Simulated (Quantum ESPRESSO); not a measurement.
# Near-edge structure at the B K edge of B2W (P6/mmm), part 2 of 4

Aim: the near-edge shape at the B K edge of B2W (P6/mmm), and what the core hole does to it.

Quantum ESPRESSO 7.5; X-ray absorption near-edge structure, plane-wave PAW PBE, one-electron final states by a Lanczos continued fraction.

So far. Step 2 (Ground state of the crystal): The mesh shows no gap, so the system is treated as a metal and the core electron is put at the Fermi level (neutral cell). Step 3 (Spectrum without a core hole, B atom 2): Main maxima below 24 eV (height): 1.9 eV (0.65), 9.5 eV (1.36), 11.6 eV (1.38), 13.4 eV (1.59), 16.3 eV (1.98) and 23.1 eV (0.61). A K edge sees empty p states on the absorber.

## (6) The atom with a core hole

Level of this step: all-electron atom with a core hole and its PAW potential, PBE, scalar-relativistic (Quantum ESPRESSO).

The frozen core must hold the hole, so the absorber gets a data set of its own.

B.pbe-n-kjpaw-1sch.ld1.in

```
&input
   title='B', zed=5., rel=1, iswitch=3, dft='PBE',
   config='1s1 2s2 2p1'
/
&inputp
   file_pseudopw='B.pbe-n-kjpaw-1sch.UPF', author='',
   lpaw=.true.,
   pseudotype=3,
   lloc=-1,
   rcloc=1.2,
   which_augfun='PSQ',
   rmatch_augfun_nc=.true.,
   nlcc=.true.,
   new_core_ps=.true.,
   rcore=0.9,
   tm=.true.,
   zval=4,
   lgipaw_reconstruction=.true., use_paw_as_gipaw=.true.
/
4
2S  1  0  2.00  0.00  1.00  1.20  0.0
2S  1  0  0.00  3.00  1.00  1.20  0.0
2P  2  1  1.00  0.00  1.00  1.40  0.0
2P  2  1  0.00  1.50  1.00  1.40  0.0
```

On the command line:

```sh
$ ld1.x < B.pbe-n-kjpaw-1sch.ld1.in > B.pbe-n-kjpaw-1sch.ld1.out
```

What it wrote:

```text
     [... banner and references ...]
PAW data will be used for GIPAW calculation
     --------------------------- All-electron run ----------------------------

     B
     scalar relativistic calculation

     atomic number is  5.00
     dft =PBE   lsd =0 sic =0 latt =0  beta=0.20 tr2=1.0E-14
     Exchange-correlation= PBE
                           (   1   4   3   4   0   0   0)
     mesh =1059 r(mesh) = 101.04461 a.u. xmin = -7.00 dx = 0.01250
     1 Ry =  13.60569312 eV, c = 137.03599908

     n l     nl                  e(Ry)          e(Ha)          e(eV)
     1 0     1S 1( 1.00)       -17.2398        -8.6199      -234.5589
     2 0     2S 1( 2.00)        -1.7450        -0.8725       -23.7422
     2 1     2P 1( 1.00)        -1.2992        -0.6496       -17.6766

     final scf error:  7.0E-15 reached in  24 iterations

     Etot =     -33.986705 Ry,     -16.993352 Ha,    -462.412672 eV

     Ekin =      33.847929 Ry,      16.923964 Ha,     460.524531 eV
     Encl =     -76.249618 Ry,     -38.124809 Ha,   -1037.428905 eV
     Eh   =      13.307689 Ry,       6.653844 Ha,     181.060327 eV
     Exc  =      -4.892704 Ry,      -2.446352 Ha,     -66.568626 eV

     normalization and overlap integrals

     s(1S/1S) =  1.000000  <r> =   0.3092  <r2> =    0.1288  r(max) =   0.2025
     s(1S/2S) = -0.000101
     s(2S/2S) =  1.000000  <r> =   1.5671  <r2> =    2.9165  r(max) =   1.2720
     s(2P/2P) =  1.000000  <r> =   1.4985  <r2> =    2.7995  r(max) =   1.1225

     ------------------------ End of All-electron run ------------------------

     --------------------- Generating PAW atomic setup --------------------

      Generating local potential from pseudized AE potential:
      Matching radius rcloc =   1.2000

[...]
(   1   4   3   4   0   0   0)
     mesh =1059 r(mesh) = 101.04461 a.u. xmin = -7.00 dx = 0.01250
     1 Ry =  13.60569312 eV, c = 137.03599908

     n l     nl                  e(Ry)          e(Ha)          e(eV)
[...]
final scf error:  7.0E-15 reached in  24 iterations

     Etot =     -33.986705 Ry,     -16.993352 Ha,    -462.412672 eV

     Ekin =      33.847929 Ry,      16.923964 Ha,     460.524531 eV
     Encl =     -76.249618 Ry,     -38.124809 Ha,   -1037.428905 eV
     Eh   =      13.307689 Ry,       6.653844 Ha,     181.060327 eV
     Exc  =      -4.892704 Ry,      -2.446352 Ha,     -66.568626 eV

     normalization and overlap integrals

     s(1S/1S) =  1.000000  <r> =   0.3092  <r2> =    0.1288  r(max) =   0.2025
     s(1S/2S) = -0.000101
     s(2S/2S) =  1.000000  <r> =   1.5671  <r2> =    2.9165  r(max) =   1.2720
     s(2P/2P) =  1.000000  <r> =   1.4985  <r2> =    2.7995  r(max) =   1.1225

     ------------------------ End of All-electron run ------------------------

     ---------------------- Testing the pseudopotential ----------------------

     B
     scalar relativistic calculation

     atomic number is  5.00   valence charge is  4.00
     dft = SLA  PW   PBX  PBC   lsd =0 sic =0 latt =0  beta=0.20 tr2=1.0E-14
     mesh =1059 r(mesh) = 101.04461 xmin = -7.00 dx = 0.01250

     n l     nl             e AE (Ry)        e PS (Ry)    De AE-PS (Ry)
     1 0     2S   1( 2.00)       -1.74502       -1.74503        0.00001
     2 1     2P   1( 1.00)       -1.29921       -1.29921        0.00001

     eps = 5.7E-15  iter =  3

     Etot =     -33.986705 Ry,     -16.993352 Ha,    -462.412672 eV
     Etotps =   -12.040305 Ry,      -6.020152 Ha,    -163.816689 eV

     Ekin =       9.819446 Ry,       4.909723 Ha,     133.600368 eV
     Encl =     -22.258225 Ry,     -11.129113 Ha,    -302.838585 eV
     Ehrt =       5.291177 Ry,       2.645588 Ha,      71.990126 eV
     Ecxc =      -4.892702 Ry,      -2.446351 Ha,     -66.568599 eV
     (Ecc =      -0.191856 Ry,      -0.095928 Ha,      -2.610328 eV)

     ---------------------- End of pseudopotential test ----------------------
```

The job ended after 0.56 s (1 MPI rank of Arm Neoverse V2, shared host; peak memory 0.16 GiB).

## (7) Supercell with XCH, B atom 2

The holes are 5.2 Å apart. The excited electron is kept in the cell, where it fills the lowest empty states and screens the hole.

scf.in

```
&control
   calculation='scf', prefix='x', pseudo_dir='../pp', outdir='tmp', tprnfor=.true.
/
&system
   ibrav=0, nat=18, ntyp=3, nbnd=75
   ecutwfc=56, ecutrho=530
   occupations='smearing', smearing='mv', degauss=0.015
/
&electrons
   conv_thr=1.8e-07, electron_maxstep=120
   mixing_beta=0.5
/
ATOMIC_SPECIES
W 1.0 W.pbe-spn-kjpaw.UPF
B0 1.0 B.pbe-n-kjpaw-1sch.UPF
B 1.0 B.pbe-n-kjpaw.UPF
CELL_PARAMETERS angstrom
  0.00000000 5.23079344 0.00000000
  -4.53000000 -2.61539672 0.00000000
  0.00000000 0.00000000 6.10000000
ATOMIC_POSITIONS crystal
W    0.00000000 0.00000000 0.00000000
W    0.33333333 0.66666667 0.00000000
W    0.00000000 0.00000000 0.50000000
W    0.66666667 0.33333333 0.00000000
W    0.33333333 0.66666667 0.50000000
W    0.66666667 0.33333333 0.50000000
B0   0.00000000 0.66666667 0.25000000
B    0.33333333 0.33333333 0.25000000
B    0.00000000 0.66666667 0.75000000
B    0.66666667 0.00000000 0.25000000
B    0.33333333 0.33333333 0.75000000
B    0.66666667 0.00000000 0.75000000
B    0.33333333 0.00000000 0.25000000
B    0.66666667 0.66666667 0.25000000
B    0.33333333 0.00000000 0.75000000
B    0.00000000 0.33333333 0.25000000
B    0.66666667 0.66666667 0.75000000
B    0.00000000 0.33333333 0.75000000
K_POINTS automatic
6 6 4 0 0 0
```

On the command line:

```sh
$ OMP_NUM_THREADS=1 mpirun --oversubscribe --bind-to none -np 4 pw.x -nk 4 -in scf.in > scf.out
```

What it wrote:

```text
     [... banner and references ...]
[banner, memory and clock lines left out]
using ibrav=0 with symmetry is DISCOURAGED, use correct ibrav instead

     G-vector sticks info

     bravais-lattice index     =            0
     lattice parameter (alat)  =       9.8848  a.u.
     unit-cell volume          =     975.4212 (a.u.)^3
     number of atoms/cell      =           18
     number of atomic types    =            3
     number of electrons       =       121.00
     number of Kohn-Sham states=           75
     kinetic-energy cutoff     =      56.0000  Ry
     charge density cutoff     =     530.0000  Ry
     scf convergence threshold =      1.8E-07
     mixing beta               =       0.5000
     number of iterations used =            8  plain     mixing
     Exchange-correlation= SLA  PW   PBX  PBC
                           (   1   4   3   4   0   0   0)

     celldm(1)=   9.884767  celldm(2)=   0.000000  celldm(3)=   0.000000
     celldm(4)=   0.000000  celldm(5)=   0.000000  celldm(6)=   0.000000

     crystal axes: (cart. coord. in units of alat)
               a(1) = (   0.000000   1.000000   0.000000 )
               a(2) = (  -0.866025  -0.500000   0.000000 )
               a(3) = (   0.000000   0.000000   1.166171 )

     reciprocal axes: (cart. coord. in units 2 pi/alat)
               b(1) = ( -0.577350  1.000000  0.000000 )
               b(2) = ( -1.154701  0.000000  0.000000 )
               b(3) = (  0.000000 -0.000000  0.857507 )

     ../pp/W.pbe-spn-kjpaw.UPF
     Pseudo is Projector augmented-wave + core cor, Zval = 14.0
     Shape of augmentation charge: PSQ
     Using radial grid of 1273 points,  6 beta functions with:
[...]
ethr =  1.84E-10,  avg # of iterations =  1.9

     negative rho (up, down):  7.958E-03 0.000E+00

     End of self-consistent calculation

          k = 0.0000 0.0000 0.0000 (  6897 PWs)   bands (ev):

   -52.2411 -52.2238 -52.1998 -52.1998 -52.1830 -52.1830 -17.0034 -16.8597
   -16.8597 -16.7476 -16.7345 -16.7345 -16.7236 -16.6912 -16.6770 -16.6770
   -16.6644 -16.5669 -16.4623 -16.4623 -16.3119 -16.3119 -16.2711 -16.2711
[...]
20.2704  21.7907  21.7907  21.9175  21.9575  22.3865  22.3865  23.3559
    23.3559  23.7014  24.7389  24.7389  25.7134  25.8792  25.8792  25.9862
    26.3224  26.3224  26.5071

     [... bands of 20 further k-points ...]

     the Fermi energy is    22.9624 ev

!    total energy              =   -4701.03467253 Ry
     total all-electron energy =   -194297.312015 Ry
     estimated scf accuracy    <       0.00000005 Ry
     smearing contrib. (-TS)   =       0.00102175 Ry
     internal energy E=F+TS    =   -4701.03569428 Ry

     The total energy is F=E-TS. E is the sum of the following terms:
     one-electron contribution =     -13.86621586 Ry
     hartree contribution      =     103.67653881 Ry
     xc contribution           =    -279.38938478 Ry
     ewald contribution        =    -818.32002071 Ry
     one-center paw contrib.   =   -3693.13661175 Ry

     convergence has been achieved in  12 iterations

     negative rho (up, down):  7.958E-03 0.000E+00

     Forces acting on atoms (cartesian axes, Ry/au):

     atom    1 type  1   force =    -0.00621541   -0.00358847   -0.01137375
     atom    2 type  1   force =     0.00000000    0.00717693   -0.01137375
     atom    3 type  1   force =    -0.00621541   -0.00358847    0.01137375
[...]
atom   17 type  3   force =    -0.00000000   -0.00509827    0.00000000
     atom   18 type  3   force =     0.00441523    0.00254913   -0.00000000

     Total force =     0.048658     Total SCF correction =     0.000661

     XML data file, charge density, pseudopotentials, collected wavefunctions
```

Elapsed: 90 s, on 4 MPI ranks; peak memory 0.39 GiB; 6 min of CPU time.

Energy with the hole: -2643549.602 eV, cores included.

[end of part 2 of 4]

[Banner, clock and machine lines of the logs are left out without a mark of their own.]

[Logs are printed without paths, hosts, clocks, repeated set-up lines and the standing remarks that a program may print on its own settings, such as how far it seeks lower states.]

[Hosts, paths, dates, database ids (printed as entryN), source tags and the programs' standing remarks are cut or masked in the printed files.]

[Lists of maxima count a maximum above −3 eV only where it reaches 4 % of the highest in the window and stands out from its surroundings by 2 % of it (1.5 % where it reaches 55 %); shoulders and weaker maxima are passed over, and of the rest the first, up to two pre-edge ones and the few strongest are named.]
